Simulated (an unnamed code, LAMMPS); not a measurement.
**Amorphous Ge (61 atoms) in motion**

Aim: follow amorphous Ge (61 atoms) for a short time with forces from DFT, then look at structure and electrons in the last frame.

Main program and level: unnamed code; Kohn-Sham DFT, PBE, PAW (set soft_2), plane waves.

Most raw output is cut from this account.

## (1) The structure

The cell holds 61 atoms: 61 Ge. Cell: a = 11.099 Å, b = 11.099 Å, c = 11.099 Å, α = 90.0°, β = 90.0°, γ = 90.0°. 61 atoms (61 Ge) placed at random at 5.38 g/cm³, melted at 3500 K for 10 ps at fixed volume with the Tersoff potential (Tersoff, Phys. Rev. B 39, 5566 (1989)). Quenched from 3500 K to 100 K at 5 K/ps and fixed volume, held 5 ps, then minimised at fixed cell.

Limits known from the start: The quench rate of 5 K/ps is many orders above laboratory rates, so the cell is likely richer in defects and strain than a real sample. The network of bonds at the start is that of the classical potential that made the cell. Only the Γ point is sampled, in a cell whose shortest periodic width is 11 Å.

## (2) How the cell was made

A classical potential supplies the starting structure, since it reaches far longer times than DFT.

This step: classical MD, Tersoff potential (Tersoff, Phys. Rev. B 39, 5566 (1989)) (LAMMPS 22 Jul 2025 - Update 4).

Input file in.lmp:

```
# melt-quench of Ge61
units metal
atom_style atomic
boundary p p p
region box block 0 11.0988 0 11.0988 0 11.0988
create_box 1 box
mass 1 72.6300   # Ge
create_atoms 1 random 61 281316 NULL overlap 2.03 maxtry 2000
pair_style tersoff
pair_coeff * * SiCGe.tersoff Ge
neigh_modify delay 0 every 1 check yes
thermo_style custom step time temp pe press density
thermo_modify norm yes
timestep 0.001
thermo 100
min_style cg
minimize 1e-4 1e-4 200 2000
reset_timestep 0
velocity all create 3500 281317 mom yes dist gaussian
fix lim all nve/limit 0.05
fix lan all langevin 3500 3500 0.1 281318 zero yes
thermo 500
run 1000 post no
unfix lim
unfix lan
thermo 1666
fix md all nvt temp 3500 3500 0.1
run 10000 post no
unfix md
thermo 68000
fix md all nvt temp 3500 100 0.1
run 680000 post no
unfix md
thermo 2500
fix md all nvt temp 100 100 0.1
run 5000 post no
unfix md
thermo 100
min_style cg
minimize 0 1e-3 2000 20000
write_dump all custom glass.dump id type xs ys zs modify sort id
```

The run is started by

```bash
lmp -in in.lmp -log none -nocite
```

## (3) Single point at the start

A single point comes first, to see the forces before anything moves.

Input file input.yaml:

```yaml
crystal:
  lattice:
    - [11.0988, 0.0, 0.0]
    - [0.0, 11.0988, 0.0]
    - [0.0, 0.0, 11.0988]
  atoms:
    - { symbol: Ge, position: [0.86395, 0.69006, 0.51904] }
    - { symbol: Ge, position: [0.18642, 0.78725, 0.1209] }
    - { symbol: Ge, position: [0.4683, 0.89072, 0.34933] }
    - { symbol: Ge, position: [0.54561, 0.61026, 0.08755] }
    - { symbol: Ge, position: [0.9667, 0.04655, 0.54788] }
    - { symbol: Ge, position: [0.60681, 0.55506, 0.72397] }
    - { symbol: Ge, position: [0.07166, 0.96524, 0.20623] }
    - { symbol: Ge, position: [0.10964, 0.45069, 0.12803] }
[... 49 atom lines left out ...]
    - { symbol: Ge, position: [0.03969, 0.19299, 0.73673] }
    - { symbol: Ge, position: [0.96613, 0.39758, 0.80578] }
    - { symbol: Ge, position: [0.15545, 0.07651, 0.38932] }
    - { symbol: Ge, position: [0.17943, 0.57625, 0.41876] }
kpoints:
  mp_grid: { grid: [1, 1, 1] }
hamiltonian:
  xc: pbe
scf:
  occupations: { method: gaussian, width: 0.05 }
output:
  forces: true
```

The run is started by

```bash
dft run input.yaml --threads 4 --pin off --max-ram 8192MiB --backend cpu --events-out ev --progress --plain --runs-dir out
```

It took 19 s on 4 threads of Arm Neoverse V2, shared host; peak memory 2 GiB.

Numbers from this run:

```yaml
free_energy: -261977.8545 eV
free_energy_per_atom: -4294.7189 eV/atom
scf_cycles: 10
r_m_s_force_component: 0.2647 eV/Å
longest_force: 0.9231 eV/Å
fermi_energy: 8.403 eV
```

The r.m.s. force component of 0.26 eV/Å sets the starting point.

Neighbours are counted within 2.93 Å (Ge-Ge).

Length of the force by element and coordination:

```csv
element,coordination,atoms,mean length of the force (eV/Å),spread,least,most
Ge,all,61,0.416,0.192,0.116,0.923
Ge,4,53,0.396,0.182,0.116,0.923
Ge,5,8,0.552,0.200,0.190,0.883
```

## (4) Dynamics at 300 K

A Nosé–Hoover thermostat steers the temperature while disturbing the dynamics little. The time step is 2.0 fs.

input.yaml, as its differences from that of step 3:

```diff
@@ -15 +15,8 @@
   forces: true
+md:
+  timestep: 2.0
+  n_steps: 96
+  ensemble: nvt_nose_hoover
+  temperature: 300
+  initial_velocities: maxwell_boltzmann
+  seed: 2745
```

It took 18 min on 4 threads; peak memory 2.2 GiB.

The program notes that it switched symmetry off.

Rows from the run:

```csv
time (fs),T (K),potential (meV/atom),conserved (meV/atom)
0.0,300,0.0,0.00
12.0,268,4.1,0.01
26.0,191,14.0,0.03
38.0,178,16.0,0.03
52.0,245,8.4,0.02
64.0,305,1.9,0.00
76.0,312,2.4,0.01
90.0,278,8.1,0.03
102.0,276,9.4,0.03
116.0,314,5.6,0.02
128.0,342,2.9,0.01
140.0,343,3.4,0.02
154.0,323,6.4,0.02
166.0,310,8.1,0.02
180.0,312,8.0,0.02
192.0,302,9.3,0.02
```

Mean square displacement from the first frame to the last: Ge 0.14 Å².

Table of mean square displacement, Ge by time lag:

```csv
time lag (fs),"mean square displacement, Ge (Å²)"
2.0,3.9e-5
4.0,1.5e-4
8.0,6.1e-4
12.0,0.00137
16.0,0.00242
20.0,0.00373
24.0,0.00530
28.0,0.00710
32.0,0.00911
36.0,0.0113
40.0,0.0137
44.0,0.0162
48.0,0.0189
52.0,0.0217
56.0,0.0245
60.0,0.0275
64.0,0.0305
68.0,0.0335
72.0,0.0365
76.0,0.0396
80.0,0.0427
84.0,0.0457
88.0,0.0488
92.0,0.0519
96.0,0.0550
```

Over the second half of 192 fs the temperature averages 315 K with swings of 21 K r.m.s. The conserved energy stays within 0.034 meV/atom, peak to peak. The atoms reach a mean square displacement of 0.14 Å² at the end; the farthest move is 0.84 Å. The count of bonds goes from 126 in the first frame to 125 in the last, by one set of cutoffs: 4 pairs passed out of them and 3 came within. The run spans 0.19 ps, too short for its means to be equilibrium values.

## (5) Local order late in the run

The g(r) is a mean over the second half; what follows it is taken at the last frame.

Bonds before and after, by the cutoffs listed below:

```csv
pair,bonds before,bonds after,mean before (Å),mean after (Å),spread before (Å),spread after (Å)
Ge-Ge,126,125,2.488,2.498,0.077,0.104
```

Density 5.38 g/cm³, 22.41 Å³ an atom.

Mean of 14 frames. Pair distribution function in bins of 0.2 Å:

```csv
r (Å),total
2.30,0.70
2.50,4.69
2.70,0.36
2.90,0.16
3.10,0.10
3.30,0.21
3.50,0.77
3.70,1.27
3.90,1.96
4.10,1.92
4.30,1.21
4.50,0.94
4.70,0.73
4.90,0.88
5.10,0.81
5.30,0.71
```

Bonds by pair of elements; cutoffs follow the first minimum of g(r), held within bounds set by covalent radii, and pairs that aren't listed don't count as bonded:

```csv
pair A-B,cutoff (Å),bonds,mean length (Å),spread (Å),shortest (Å),B about A,A about B
Ge-Ge,3.02,125,2.50,0.104,2.35,4.10,4.10
```

How many atoms have how many bonded neighbours:

```csv
element,mean,4,5
Ge,4.10,55,6
```

Bond angles (no mean is given where the spread exceeds 20°):

```csv
angle,count,mean (°),spread (°)
Ge-Ge-Ge,390,108,16.4
```

Bond length by coordination (bonds to H left out):

```csv
element,coordination,atoms,mean bond length (Å)
Ge,4,55,2.48
Ge,5,6,2.61
```

Rings of the network by King's shortest-path rule, up to 12 atoms, one path for each pair of neighbours; H, halogens, alkali and alkaline-earth atoms are left out, and the last column divides by all other atoms, bonded or not:

```csv
ring size (atoms),rings,per network atom
3,2,0.033
4,5,0.082
5,31,0.508
6,49,0.803
7,31,0.508
8,1,0.016
```

The first maximum of g(r) stands at about 2.5 Å. Counting bonds as in the table, 90 % of Ge atoms have 4 bonded neighbours. The Ge-Ge-Ge angle averages 108° with a spread of 16°. Bonds at Ge atoms with 4 neighbours average 2.48 Å, against 2.61 Å at those with 5. Rings of 6 atoms are the most common (41 % of those counted); sizes run from 3 to 8.

## (6) Single point at the last frame

The last frame is solved once more, with the analyses that the dynamics left out.

Input file input.yaml:

```yaml
crystal:
  lattice:
    - [11.0988, 0.0, 0.0]
    - [0.0, 11.0988, 0.0]
    - [0.0, 0.0, 11.0988]
  atoms:
    - { symbol: Ge, position: [0.8464, 0.69887, 0.53095] }
    - { symbol: Ge, position: [0.20788, 0.79063, 0.11985] }
    - { symbol: Ge, position: [0.45726, 0.8759, 0.33333] }
    - { symbol: Ge, position: [0.53544, 0.60681, 0.05193] }
    - { symbol: Ge, position: [0.94279, 0.04594, 0.56418] }
    - { symbol: Ge, position: [0.62251, 0.52969, 0.73198] }
    - { symbol: Ge, position: [0.0716, 0.95417, 0.17314] }
    - { symbol: Ge, position: [0.09969, 0.462, 0.11942] }
[... 49 atom lines left out ...]
    - { symbol: Ge, position: [0.04815, 0.1864, 0.7424] }
    - { symbol: Ge, position: [0.96893, 0.3961, 0.80293] }
    - { symbol: Ge, position: [0.1735, 0.0767, 0.34068] }
    - { symbol: Ge, position: [0.13937, 0.57395, 0.417] }
kpoints:
  mp_grid: { grid: [1, 1, 1] }
hamiltonian:
  xc: pbe
scf:
  occupations: { method: gaussian, width: 0.05 }
output:
  forces: true
  stress: true
  populations: true
  dos:
    method: { smearing: { sigma: 0.08 } }
    de: 0.1
    projected: { site_lists: { Ge: [Ge] } }
  eigenvalues: true
  write_density: true
  write_potential: true
  volumetric_format: npy
  elf: true
```

It took 36 s on 4 threads; peak memory 2 GiB; 2.3 min of CPU time.

The run gave:

```
free energy                                      : -261977.2881 eV
free energy per atom                             : -4294.7096 eV/atom
SCF cycles                                       : 12
pressure                                         : 4.735 GPa
r.m.s. force component                           : 0.4034 eV/Å
longest force                                    : 1.186 eV/Å
Fermi energy                                     : 8.41 eV
gap (highest filled to lowest empty level) : 0.4043 eV
spilling of the projection                       : 0.001671
```

Neighbours are counted within 3.02 Å (Ge-Ge), the cutoffs taken from the dynamics.

Length of the force by element and coordination:

```csv
element,coordination,atoms,mean length of the force (eV/Å),spread,least,most
Ge,all,61,0.648,0.263,0.0884,1.19
Ge,4,55,0.646,0.268,0.0884,1.19
Ge,5,6,0.664,0.202,0.429,0.952
```

The mean of these charges, 0.023 e, is only the charge that the projection spills.

Löwdin charges by element and coordination (they lack the spilled electrons, 0.023 e an atom on average):

```csv
element,coordination,atoms,mean charge (e),spread,least,most
Ge,all,61,0.0234,0.0233,-0.0205,0.0743
Ge,4,55,0.0234,0.023,-0.0205,0.0743
Ge,5,6,0.0233,0.0267,-0.015,0.0585
```

States in the cell by windows of 1 eV, zero at the Fermi level; the larger projections on atomic orbitals stand beside the total:

```csv
from (eV),to (eV),total,Ge p,Ge s
-14,-13,0.0,0.0,0.0
-13,-12,2.0,0.0,2.0
-12,-11,12.2,3.2,8.9
-11,-10,24.5,7.3,17.1
-10,-9,15.3,4.9,10.3
-9,-8,12.8,4.3,8.4
-8,-7,19.8,7.5,12.2
-7,-6,15.1,6.9,8.1
-6,-5,14.8,8.3,6.4
-5,-4,11.1,8.6,2.4
-4,-3,26.4,24.4,1.9
-3,-2,27.0,24.6,2.3
-2,-1,39.9,36.7,2.9
-1,0,23.1,20.7,2.0
0,1,16.0,11.1,4.4
1,2,26.1,18.1,6.5
2,3,30.5,22.2,5.5
3,4,35.9,26.6,5.0
4,5,33.2,23.7,3.7
```

The curve was stored every 0.10 eV, coarse against its broadening of 0.08 eV, so these counts are rough.

Between -25 and -14 eV lie 610 more states.

The levels nearest the highest filled one (over half full), pooled over k-points and spins:

```csv
level less the highest filled one (eV),occupation
-0.453,2
-0.442,2
-0.319,2
-0.192,2
-0.013,2
0,2
0.404,0
0.543,0
0.647,0
0.821,0
0.921,0
0.996,0
```

Valence density in the ac plane at fractional y = 0.401, with atoms of Ge within 0.2 Å of it. It is the smooth field of the valence electrons, not physical close to the nuclei.

Ten steps, logarithmic in the rise over the least value, from '_' (0 e/Å³) to '@' (34 e/Å³), each cell a mean:
```
__________________......::----::..__________..::++##++::..____
____________....::----::......______________..::==++--::..____
........__....::++%%%%==....__________________....::..........
==::..______..::++%%##==..__________________________....::++**
**::..________..::----::..____________________________..==%%@@
==..______________......______________________________..::++##
..______________________________________________________....::
________________________________________....::::....____......
____________________......______________..--****--........____
________________..::====::..____________..++@@@@++::........__
....____________..==%%@@++::____________..--++++--....__......
::::....________..--##%%++..____________....::....________....
####==..________....::::::..__________....::....__________..--
%%%%++::..__________......__________..::==++==....________..==
====::..____________________________..--##@@##::..______....::
....________________________________..::++##++::..............
________________......________________....::............______
______________..::----..______________________________________
____________..--##@@##--..____________________________________
..............::**%%##--..____________________________________
..::::--::......::--::::......____________________________....
..::::--::....____......::--==::..________________________....
..........__________....==%%@@++::______________........____..
____________________....==%%%%++::..__________..----::....____
```
Columns run along a (11.1 Å), rows up along c (11.1 Å). Atoms in or near the plane, at fractional coordinates: Ge at (0.45, 0.03), Ge at (0.35, 0.54), Ge at (0.73, 0.60), Ge at (0.31, 0.87), Ge at (0.30, 0.20), Ge at (0.68, 0.38), Ge at (0.03, 0.44), Ge at (0.97, 0.80).

ELF in the ac plane at fractional y = 0.401, with atoms of Ge within 0.2 Å of it. It is the smooth field of the valence electrons, not physical close to the nuclei.

Ten even steps from '0' (0.01) to '9' (0.70), each cell a mean:
```
1234444456897444664224642025531
4554467654579754443224553246753
6775578620046631111112345579865
3676457520035520000000124798521
1564225544456520011111001366300
3553002345666421123332100145421
6531000012333321123555432235666
5310000012344321113675445555666
3100000245666531013553114785444
5321002565434541002442003796556
7643112553002442002554225775689
5455312564102441002688766533686
0035521356556641024677875212553
0025631135777631145532455313553
4356520012455311255400147655786
6655310123443200256421368866788
3221002456665200135655578865555
1011135544455310013555556655431
3455577510145420000122112344333
8865689520146753100000000123446
9854579754589876520000000123457
9854467655897445662000134566667
7765553213663002564102466678766
3455542113663002574214654346642
```
Columns run along a (11.1 Å), rows up along c (11.1 Å). Atoms in or near the plane, at fractional coordinates: Ge at (0.45, 0.03), Ge at (0.35, 0.54), Ge at (0.73, 0.60), Ge at (0.31, 0.87), Ge at (0.30, 0.20), Ge at (0.68, 0.38), Ge at (0.03, 0.44), Ge at (0.97, 0.80).

Löwdin charges run from -0.02 to +0.07 e, about a mean that is the spilled charge alone. The largest share in the top eV of filled states is Ge p (92 % of the projected weight), and in the lowest eV of empty states Ge p (72 % of the projected weight).

A closer look about Ge53, picked at random: 14 atoms, nearest first, numbered in the order of the input, with positions taken from that point.

```csv
atom,x,y,z,distance (Å),bonds,Löwdin charge (e),Fx,Fy,Fz (eV/Å)
Ge53,0.00,0.00,0.00,0.00,4,0.05,-0.26,0.48,0.55
Ge30,0.38,-0.39,-2.35,2.42,4,0.04,-0.05,-0.23,-1.16
Ge19,-0.13,-2.15,1.17,2.45,4,0.03,0.21,0.00,-0.25
Ge20,2.20,1.12,0.17,2.48,4,0.00,0.20,0.42,-0.23
Ge14,-1.85,1.52,0.97,2.58,4,0.00,0.26,0.14,0.11
Ge55,1.13,3.40,-0.22,3.59,4,0.03,0.51,-0.04,0.30
Ge6,0.11,2.94,-2.40,3.80,4,0.01,0.47,0.35,-0.28
Ge33,-3.36,1.67,-0.91,3.86,4,0.03,0.31,-0.04,-0.52
Ge23,-3.66,-1.46,0.58,3.98,4,0.00,0.56,0.10,0.06
Ge21,-2.13,-3.35,0.41,3.99,4,0.03,-0.35,-0.45,0.29
Ge46,1.82,-2.41,-2.61,3.99,5,0.00,-0.23,0.06,0.35
Ge4,-0.85,3.80,1.15,4.06,4,0.00,-0.13,-0.63,0.28
Ge15,1.91,-3.43,1.14,4.09,4,0.05,0.05,-0.14,0.06
Ge10,-0.96,-2.08,3.39,4.10,5,0.06,-0.68,-0.04,0.35
```

The column of bonds counts only the pairs Ge-Ge within 3.02 Å; other neighbours, such as metal atoms beside each other in a compound, aren't counted, and periodic images can show an atom twice.

## (7) Summary of results

| Property | Result |
| --- | --- |
| mean temperature, second half | 315.4 K |
| temperature swing, second half | 20.68 K |
| slope of the conserved energy against time, by least squares | 0.0251 meV/atom/ps |
| free energy per atom | -4294.7096 eV/atom |
| pressure | 4.735 GPa |
| r.m.s. force component | 0.4034 eV/Å |
| gap (highest filled to lowest empty level) | 0.4043 eV |
| wall time of the 3 DFT runs | 19 min |

**Reading.** Over the second half of 192 fs the temperature averages 315 K with swings of 21 K r.m.s. The conserved energy stays within 0.034 meV/atom, peak to peak. The count of bonds goes from 126 in the first frame to 125 in the last, by one set of cutoffs: 4 pairs passed out of them and 3 came within. The run spans 0.19 ps, too short for its means to be equilibrium values. Counting bonds as in the table, 90 % of Ge atoms have 4 bonded neighbours. The highest filled and lowest empty levels differ by 0.404 eV (at Γ alone); a semilocal functional tends to put such gaps too low. In a disordered cell it changes from sample to sample, and tail or defect levels can set it.

What to keep in mind: The network of bonds at the start is that of the classical potential that made the cell; in DFT 4 of its 126 bonded pairs passed out of the cutoffs and 3 came within them. The pressure of 4.7 GPa is that of one thermal frame at a volume set beforehand, without the kinetic term.

[Logs are printed without paths, hosts, clocks, repeated set-up lines and the standing remarks that a program may print on its own settings, such as how far it seeks lower states.]

[Hosts, paths, dates, database ids (printed as entryN), source tags and the programs' standing remarks are cut or masked in the printed files.]
